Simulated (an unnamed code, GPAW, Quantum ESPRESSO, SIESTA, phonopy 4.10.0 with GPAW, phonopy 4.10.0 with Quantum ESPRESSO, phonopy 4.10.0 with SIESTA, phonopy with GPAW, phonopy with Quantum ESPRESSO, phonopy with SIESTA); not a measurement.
# BN (F-43m): modes at Γ in several programs

Wanted: relaxed cell and Γ modes of BN (F-43m), from more than one program.

Method: DFT LDA, scalar-relativistic, plane waves, JTH PAW pseudopotentials (first level), in Quantum ESPRESSO 7.5.

This is a report of a sequence of runs, with most program output left out.

## 1. Starting point

The structure is cubic, space group F-43m (No. 216). The conventional cell has a = 3.626 Å, b = 3.626 Å, c = 3.626 Å, α = 90.00°, β = 90.00°, γ = 90.00°. Nearest to B lie 4 N at 1.57 Å. Nearest to N lie 4 B at 1.57 Å. Farther neighbours and most contacts between anions are not listed.

Structure file:

```cif
data_structure
_symmetry_space_group_name_H-M 'P 1'
_symmetry_Int_Tables_number 1
_cell_length_a 2.5640
_cell_length_b 2.5640
_cell_length_c 2.5640
_cell_angle_alpha 60.000
_cell_angle_beta 60.000
_cell_angle_gamma 60.000
_cell_volume 11.92
loop_
_atom_site_label
_atom_site_type_symbol
_atom_site_fract_x
_atom_site_fract_y
_atom_site_fract_z
_atom_site_occupancy
B1 B 0.00000 0.00000 0.00000 1
N2 N 0.75000 0.75000 0.75000 1
```

## 2. A first look

A cheap run with smearing and empty bands tells whether the crystal has a gap, which sets the smearing width and the k meshes later on.

This step: DFT LDA, scalar-relativistic, plane waves, PAW; PAW set soft_1 (unnamed code).

The input, input.yaml:

```yaml
crystal:
  lattice:
    - [-1.813001, 0.0, 1.813001]
    - [0.0, 1.813001, 1.813001]
    - [-1.813001, 1.813001, 0.0]
  atoms:
    - { symbol: B, position: [0.0, 0.0, 0.0] }
    - { symbol: "N", position: [0.75, 0.75, 0.75] }
kpoints:
  mp_grid: { grid: [8, 8, 8] }
hamiltonian:
  xc: lda
  pseudopotentials: { kind: paw, paw: { folder: soft_1 }, xc_functional: pbe }
scf:
  occupations: { method: gaussian, width: 0.1 }
output:
  forces: true
  stress: true
  eigenvalues: true
```

Launch:

```bash
$ dft run input.yaml --threads 2 --pin off --max-ram 5120MiB --backend cpu --events-out ev --progress --plain --runs-dir out
```

Elapsed: 0.38 s, on 2 threads of Arm Neoverse V1, shared host; peak memory 0.23 GiB; 0.64 s of CPU time.

Worked out from the results:

| Quantity | Value |
| --- | --- |
| pressure | -14.39 GPa |
| gap on the k-mesh | 4.345 eV |
| volume per atom | 5.959 Å³ |

A gap of 4.3 eV opens on this mesh, so the crystal is taken as an insulator; the start stands at -14 GPa.

## 3. The level's own cell, Quantum ESPRESSO LDA

A level has its own equilibrium cell, which is sought here; levels that aren't relaxed below take the first one's cell. Plane waves with JTH PAW potentials: the basis doesn't move with the atoms and converges with the cutoff.

This step: DFT LDA, scalar-relativistic, plane waves, JTH PAW pseudopotentials (Quantum ESPRESSO 7.5).

The input, relax.py:

```python
import os
import numpy as np
from ase.io import read, write
from ase.calculators.espresso import Espresso, EspressoProfile
from ase.constraints import FixSymmetry
from ase.optimize import BFGS
from ase.filters import FrechetCellFilter

def calculator(label):
    return Espresso(profile=EspressoProfile(command='mpirun -n 2 pw.x -nk 2', pseudo_dir=os.path.abspath('pseudo')), directory=label,
                    pseudopotentials={'B': 'B.upf', 'N': 'N.upf'}, kpts=(10, 10, 10),
                    input_data=dict(ecutwfc=68.0, ecutrho=340.0, occupations='smearing', smearing='gaussian', degauss=0.002, conv_thr=1e-10,
                                    mixing_beta=0.7, electron_maxstep=200, tprnfor=True, tstress=True))

atoms = read('POSCAR')
atoms.set_constraint(FixSymmetry(atoms, symprec=1e-3))
atoms.calc = calculator('relax')
opt = BFGS(FrechetCellFilter(atoms), trajectory='relax.traj')
if not opt.run(fmax=0.002, steps=80):
    raise RuntimeError('relaxation not converged')
print('cell', atoms.cell.cellpar().round(4), 'volume per atom', round(atoms.get_volume() / len(atoms), 4))
```

The input, POSCAR:

```
B  N 
 1.0000000000000000
    -1.8130010000000001    0.0000000000000000    1.8130010000000001
     0.0000000000000000    1.8130010000000001    1.8130010000000001
    -1.8130010000000001    1.8130010000000001    0.0000000000000000
 B   N  
   1   1
Direct
 -0.0000000000000000  0.0000000000000000 -0.0000000000000000
  0.7499999999999999  0.7499999999999999  0.7500000000000001
```

Launch:

```bash
$ python relax.py
```

Step by step:

```tsv
step	energy less that of the first step (eV)	volume (Å³)
1	0.0000	11.92
2	-0.0109	11.78
3	-0.0210	11.44
4	-0.0211	11.45
```

```tsv
conventional cell, symmetrised	before	after	change
a (Å)	3.626	3.578	-1.3 %
b (Å)	3.626	3.578	-1.3 %
c (Å)	3.626	3.578	-1.3 %
volume (Å³/atom)	5.96	5.73	-3.9 %
```

The relaxed structure:

```cif
data_structure
_symmetry_space_group_name_H-M 'P 1'
_symmetry_Int_Tables_number 1
_cell_length_a 2.5303
_cell_length_b 2.5303
_cell_length_c 2.5303
_cell_angle_alpha 60.000
_cell_angle_beta 60.000
_cell_angle_gamma 60.000
_cell_volume 11.45
loop_
_atom_site_label
_atom_site_type_symbol
_atom_site_fract_x
_atom_site_fract_y
_atom_site_fract_z
_atom_site_occupancy
B1 B 0.00000 0.00000 0.00000 1
N2 N 0.75000 0.75000 0.75000 1
```

Numbers from this step:

| Property | Result |
| --- | --- |
| volume per atom | 5.727 Å³ |

The cutoff is raised for this step, since the stress converges more slowly than the forces and a low one would shrink the cell.

## 4. Forces on displaced atoms, Quantum ESPRESSO LDA (own cell)

At the zone centre all cells move alike, so single atoms of the unit cell are moved, by 0.02 Å along the few directions that symmetry leaves unlike.

The input, forces.py:

```python
import os
import numpy as np
from ase.io import read, write
from ase.calculators.espresso import Espresso, EspressoProfile
from glob import glob

def calculator(label):
    return Espresso(profile=EspressoProfile(command='mpirun -n 2 pw.x -nk 2', pseudo_dir=os.path.abspath('pseudo')), directory=label,
                    pseudopotentials={'B': 'B.upf', 'N': 'N.upf'}, kpts=(10, 10, 10),
                    input_data=dict(ecutwfc=50.0, ecutrho=250.0, occupations='smearing', smearing='gaussian', degauss=0.002, conv_thr=1e-10,
                                    mixing_beta=0.7, electron_maxstep=200, tprnfor=True, tstress=False))

forces = []
for name in sorted(glob('POSCAR-*')):
    atoms = read(name, format='vasp')
    atoms.calc = calculator(name.replace('POSCAR', 'disp'))
    forces.append(atoms.get_forces())
    print(name, 'energy', round(atoms.get_potential_energy(), 6), 'eV  largest force', round(float(abs(forces[-1]).max()), 5), 'eV/A', flush=True)
np.save('forces.npy', np.array(forces))
```

The input, POSCAR:

```
B  N 
 1.0000000000000000
    -1.7891633000000005    0.0000000000000000    1.7891633000000002
     0.0000000000000000    1.7891633000000009    1.7891633000000005
    -1.7891633000000005    1.7891633000000009    0.0000000000000000
 B   N  
   1   1
Direct
 -0.0000000000000000  0.0000000000000000 -0.0000000000000000
  0.7500000000000001  0.7499999999999999  0.7500000000000000
```

The input, displace.py:

```python
import phonopy
from phonopy.interface.calculator import read_crystal_structure, write_supercells_with_displacements

cell, info = read_crystal_structure('POSCAR', interface_mode='vasp')
ph = phonopy.Phonopy(cell, supercell_matrix=[1, 1, 1], primitive_matrix='P')
ph.generate_displacements(distance=0.02)
write_supercells_with_displacements('vasp', ph.supercell, ph.supercells_with_displacements)
ph.save('phonopy_disp.yaml')
print(len(ph.supercells_with_displacements), 'displaced supercells of', len(ph.supercell), 'atoms')
```

Launch:

```bash
$ python displace.py
$ python forces.py
```

The largest force component is 0.36 eV/Å. The forces are taken at 50 Ry, well under the cutoff of the relaxation, so they carry a larger basis error.

## 5. From forces to phonons, Quantum ESPRESSO LDA (own cell)

Forces over shifts give the constants, symmetry fills in the rest, and the drift of the forces is removed so that the acoustic modes vanish at Γ.

The input, phonons.py:

```python
import numpy as np
import phonopy

ph = phonopy.load('phonopy_disp.yaml', produce_fc=False, is_nac=False)
f = np.load('forces.npy')
ph.forces = f - f.mean(axis=1, keepdims=True)
ph.produce_force_constants()
ph.symmetrize_force_constants()
ph.run_qpoints([[0, 0, 0]])
print('THz', np.round(ph.qpoints.frequencies[0], 3))
ph.set_irreps([0, 0, 0], degeneracy_tolerance=0.05)
ph.show_irreps()
```

Launch:

```bash
$ python phonons.py
```

Numbers from this step:

```
highest optical zone-centre mode (no LO-TO term) : 1071 cm⁻¹
lowest optical zone-centre mode                  : 1071 cm⁻¹
```

No LO-TO term; unit eigenvectors of the mass-weighted matrix. The modes at Γ (shares of kinetic energy by element, %):

```tsv
mode	frequency (cm⁻¹)	symmetry	B %	N %
1	0.0	T2	44	56
2	0.0	T2	44	56
3	0.0	T2	44	56
4	1070.8	T2	56	44
5	1070.8	T2	56	44
6	1070.8	T2	56	44
```

Displacements in mode 4 (1070.8 cm⁻¹), the largest set to 1:
```
B1   0.00 -0.50  1.00
N2   0.00  0.39 -0.77
```

The lowest optical mode at Γ lies at 1071 cm⁻¹.

## 6. Forces on displaced atoms, GPAW LDA

Plane waves don't move with the atoms and converge with the cutoff; the PAW setups add fixed atomic parts.

This step: DFT LDA, scalar-relativistic, plane waves, GPAW PAW setups (GPAW 26.7.0).

The input, forces.py:

```python
import os
import numpy as np
from ase.io import read, write
from gpaw import GPAW, PW, FermiDirac
from glob import glob
from ase.parallel import parprint, world

def calculator(label):
    return GPAW(mode=PW(650), xc='LDA', kpts={'size': (10, 10, 10), 'gamma': True}, occupations=FermiDirac(0.01),
                convergence={'forces': 1e-4, 'density': 1e-7}, maxiter=200, txt=label + '.txt')

forces = []
for name in sorted(glob('POSCAR-*')):
    atoms = read(name, format='vasp')
    atoms.calc = calculator(name.replace('POSCAR', 'disp'))
    forces.append(atoms.get_forces())
    parprint(name, 'energy', round(atoms.get_potential_energy(), 6), 'eV  largest force', round(float(abs(forces[-1]).max()), 5), 'eV/A', flush=True)
if world.rank == 0:
    np.save('forces.npy', np.array(forces))
```

POSCAR is that of step 4.

displace.py is that of step 4.

Launch:

```bash
$ python displace.py
$ mpirun -n 2 gpaw python forces.py
```

Numbers from this step:

* net force left over, by displaced cell: 3.00e-5, 4.00e-5 eV/Å

The largest force component is 0.36 eV/Å.

## 7. Force constants by phonopy, GPAW LDA

phonons.py is that of step 5.

Launch:

```bash
$ python phonons.py
```

Worked out from the results:

* highest optical zone-centre mode (no LO-TO term): 1070 cm⁻¹
* lowest optical zone-centre mode: 1070 cm⁻¹

No LO-TO term; unit eigenvectors of the mass-weighted matrix. The modes at Γ (shares of kinetic energy by element, %):

```tsv
mode	frequency (cm⁻¹)	symmetry	B %	N %
1	0.0	T2	44	56
2	0.0	T2	44	56
3	0.0	T2	44	56
4	1070.4	T2	56	44
5	1070.4	T2	56	44
6	1070.4	T2	56	44
```

The highest optical mode goes from 1070.8 cm⁻¹ in the first level to 1070.4 cm⁻¹ in the same cell.

## 8. The two compared: Quantum ESPRESSO LDA JTH PAW 50 (own cell) and GPAW LDA 650

Modes are matched by rank at each shared wavevector, so modes of unlike symmetry can be paired where their order differs.

Worked out from the results:

* root-mean-square difference: 0.43 cm⁻¹
* largest difference: 0.43 cm⁻¹

Mode numbers are those of the first run; the acoustic modes at Γ are left out. Frequencies side by side, by row:

```tsv
q (reciprocal lattice)	mode	Quantum ESPRESSO LDA JTH PAW 50 (own cell) (cm⁻¹)	GPAW LDA 650 (cm⁻¹)
0 0 0	4	1071	1070
0 0 0	5	1071	1070
0 0 0	6	1071	1070
```

The largest difference on the solved modes is 0.43 cm⁻¹, 0.040 % of the first level's highest frequency.

## 9. Forces on displaced atoms, SIESTA LDA DZP

Strictly confined atomic orbitals (DZP) keep the basis small; forces then carry an error of the basis and a ripple from the real-space grid.

This step: DFT LDA, numerical atomic orbitals (DZP), PseudoDojo norm-conserving pseudopotentials converted to PSML (SIESTA 5.4.2).

The input, forces.py:

```python
import os
import numpy as np
from ase.io import read, write
from ase.units import Rydberg
from ase.calculators.siesta import Siesta
from ase.calculators.siesta.parameters import Species
from glob import glob

def calculator(label):
    return Siesta(label='siesta', directory=label, command='mpirun -n 2 siesta < PREFIX.fdf > PREFIX.out', xc='PW92', basis_set='DZP',
                  energy_shift=0.005 * Rydberg, mesh_cutoff=800 * Rydberg, spin='non-polarized', pseudo_path=os.path.abspath('pseudo'), symlink_pseudos=True,
                  species=[Species(symbol=e, basis_set='DZP', pseudopotential=e + '.psml') for e in ['B', 'N']],
                  fdf_arguments={'kgrid.MonkhorstPack': ['10 0 0 0.0', '0 10 0 0.0', '0 0 10 0.0'], 'SCF.DM.Tolerance': 1e-6, 'MaxSCFIterations': 200, 'SCF.MustConverge': True,
                                 'ElectronicTemperature': '0.01 eV', 'SCF.Mixer.Weight': 0.2, 'SCF.Mixer.History': 8, 'Diag.ParallelOverK': True,
                                 'Grid.CellSampling': ['0.5 0.5 0.0', '0.5 0.0 0.5', '0.0 0.5 0.5']})

forces = []
for name in sorted(glob('POSCAR-*')):
    atoms = read(name, format='vasp')
    atoms.calc = calculator(name.replace('POSCAR', 'disp'))
    forces.append(atoms.get_forces())
    print(name, 'energy', round(atoms.get_potential_energy(), 6), 'eV  largest force', round(float(abs(forces[-1]).max()), 5), 'eV/A', flush=True)
np.save('forces.npy', np.array(forces))
```

POSCAR is that of step 6.

displace.py is that of step 6.

Launch:

```bash
$ python displace.py
$ python forces.py
```

Worked out from the results:

| Quantity | Value |
| --- | --- |
| net force left over, by displaced cell | 1.30e-4, 3.50e-4 eV/Å |

The largest force component is 0.39 eV/Å.

## 10. Force constants by phonopy, SIESTA LDA DZP

phonons.py is that of step 7.

Launch:

```bash
$ python phonons.py
```

Worked out from the results:

| Quantity | Value |
| --- | --- |
| highest optical zone-centre mode (no LO-TO term) | 1108 cm⁻¹ |
| lowest optical zone-centre mode | 1108 cm⁻¹ |

No LO-TO term; unit eigenvectors of the mass-weighted matrix. The modes at Γ (shares of kinetic energy by element, %):

```tsv
mode	frequency (cm⁻¹)	symmetry	B %	N %
1	0.0	T2	44	56
2	0.0	T2	44	56
3	0.0	T2	44	56
4	1107.9	T2	56	44
5	1107.9	T2	56	44
6	1107.9	T2	56	44
```

The highest optical mode goes from 1071 cm⁻¹ in the first level to 1108 cm⁻¹ in the same cell.

## 11. Side by side: Quantum ESPRESSO LDA JTH PAW 50 (own cell) and SIESTA LDA DZP

Numbers from this step:

```yaml
root_mean_square_difference: 37.09 cm⁻¹
largest_difference: 37.09 cm⁻¹
```

Optical modes, paired by symmetry label. Frequencies side by side, by row:

```tsv
q (reciprocal lattice)	mode	Quantum ESPRESSO LDA JTH PAW 50 (own cell) (cm⁻¹)	SIESTA LDA DZP (cm⁻¹)
0 0 0	4	1071	1108
0 0 0	5	1071	1108
0 0 0	6	1071	1108
```

The largest difference on the solved modes is 37.1 cm⁻¹, 3.5 % of the first level's highest frequency, on a mode that goes from 1071 to 1108 cm⁻¹.

## 12. Forces on displaced atoms, GPAW LDA dzp

Atomic orbitals (dzp) on a grid make a smaller and less complete basis than plane waves.

This step: DFT LDA, scalar-relativistic, numerical atomic orbitals (dzp), GPAW PAW setups (GPAW 26.7.0).

The input, forces.py:

```python
import os
import numpy as np
from ase.io import read, write
from gpaw import GPAW, FermiDirac
from glob import glob
from ase.parallel import parprint, world

def calculator(label):
    return GPAW(mode='lcao', basis='dzp', h=0.14, xc='LDA', kpts={'size': (10, 10, 10), 'gamma': True},
                occupations=FermiDirac(0.01), convergence={'density': 1e-7}, maxiter=200, txt=label + '.txt')

forces = []
for name in sorted(glob('POSCAR-*')):
    atoms = read(name, format='vasp')
    atoms.calc = calculator(name.replace('POSCAR', 'disp'))
    forces.append(atoms.get_forces())
    parprint(name, 'energy', round(atoms.get_potential_energy(), 6), 'eV  largest force', round(float(abs(forces[-1]).max()), 5), 'eV/A', flush=True)
if world.rank == 0:
    np.save('forces.npy', np.array(forces))
```

POSCAR is that of step 9.

displace.py is that of step 9.

Launch:

```bash
$ python displace.py
$ mpirun -n 2 gpaw python forces.py
```

Numbers from this step:

| Quantity | Value |
| --- | --- |
| net force left over, by displaced cell | 0.00957, 0.00339 eV/Å |

The largest force component is 0.39 eV/Å.

## 13. From forces to phonons, GPAW LDA dzp

phonons.py is that of step 10.

Launch:

```bash
$ python phonons.py
```

Worked out from the results:

* highest optical zone-centre mode (no LO-TO term): 1101 cm⁻¹
* lowest optical zone-centre mode: 1101 cm⁻¹

No LO-TO term; unit eigenvectors of the mass-weighted matrix. Modes at Γ, with each element's share of the kinetic energy:

```tsv
mode	frequency (cm⁻¹)	symmetry	B %	N %
1	0.0	T2	44	56
2	0.0	T2	44	56
3	0.0	T2	44	56
4	1101.0	T2	56	44
5	1101.0	T2	56	44
6	1101.0	T2	56	44
```

The highest optical mode goes from 1071 cm⁻¹ in the first level to 1101 cm⁻¹ in the same cell.

## 14. The two compared: Quantum ESPRESSO LDA JTH PAW 50 (own cell) and GPAW LDA dzp

Numbers from this step:

* root-mean-square difference: 30.15 cm⁻¹
* largest difference: 30.15 cm⁻¹

Optical modes, paired by symmetry label. Frequencies side by side, by row:

```tsv
q (reciprocal lattice)	mode	Quantum ESPRESSO LDA JTH PAW 50 (own cell) (cm⁻¹)	GPAW LDA dzp (cm⁻¹)
0 0 0	4	1071	1101
0 0 0	5	1071	1101
0 0 0	6	1071	1101
```

The largest difference on the solved modes is 30.1 cm⁻¹, 2.8 % of the first level's highest frequency, on a mode that goes from 1071 to 1101 cm⁻¹.

## 15. All levels side by side

Results are set side by side.

Optical modes at the zone centre, no LO-TO term. Levels:

```tsv
level	volume (Å³/atom)	highest (cm⁻¹)	median (cm⁻¹)	lowest optical (cm⁻¹)	imaginary modes
Quantum ESPRESSO LDA JTH PAW 50 (own cell)	5.727	1071	1071	1071	0
GPAW LDA 650	5.727	1070	1070	1070	0
SIESTA LDA DZP	5.727	1108	1108	1108	0
GPAW LDA dzp	5.727	1101	1101	1101	0
```

The highest mode spans 1070.4 to 1107.9 cm⁻¹ over the rows.

## 16. What came out

```json
{
  "space group after relaxation": "F-43m",
  "highest and lowest optical mode, Quantum ESPRESSO LDA JTH PAW 50 (own cell)": "1071 and 1071 cm⁻¹",
  "highest and lowest optical mode, GPAW LDA 650": "1070 and 1070 cm⁻¹",
  "highest and lowest optical mode, SIESTA LDA DZP": "1108 and 1108 cm⁻¹",
  "highest and lowest optical mode, GPAW LDA dzp": "1101 and 1101 cm⁻¹",
  "highest optical zone-centre mode (no LO-TO term) (first level)": "1071 cm⁻¹"
}
```

What this shows: With Quantum ESPRESSO LDA the optical modes of BN at the zone centre lie at 1071 cm⁻¹, so it is stable at Γ. Without the LO-TO term the highest polar mode is the transverse one. In the first level's cell, GPAW LDA 650 misses Quantum ESPRESSO LDA JTH PAW 50 by 0.040 %, and SIESTA LDA DZP, the farthest, misses it by 3.5 % of its highest frequency (root mean square). Of the further levels SIESTA LDA DZP and GPAW LDA dzp stand closest, 0.65 % apart by the same measure, nearer to each other than either is to the first. Where modes are paired by rank, a crossing of modes can hide larger changes than these shares show. No row of the table has an imaginary mode at the zone centre; other wavevectors were not solved. No LO-TO term was added to the displaced-cell results, so polar modes near Γ lack their splitting. These are harmonic frequencies at zero temperature: anharmonic shifts and linewidths and thermal expansion are left out. The unnamed code's run uses PAW files made for PBE under another functional. The structure comes from a database and need not be the phase that is stable at ambient conditions.

[Host names and launcher messages were left out of these logs when they were recorded.]

[Logs are printed without paths, hosts, clocks, repeated set-up lines and the standing remarks that a program may print on its own settings, such as how far it seeks lower states.]

[Hosts, paths, dates, database ids (printed as entryN), source tags and the programs' standing remarks are cut or masked in the printed files.]
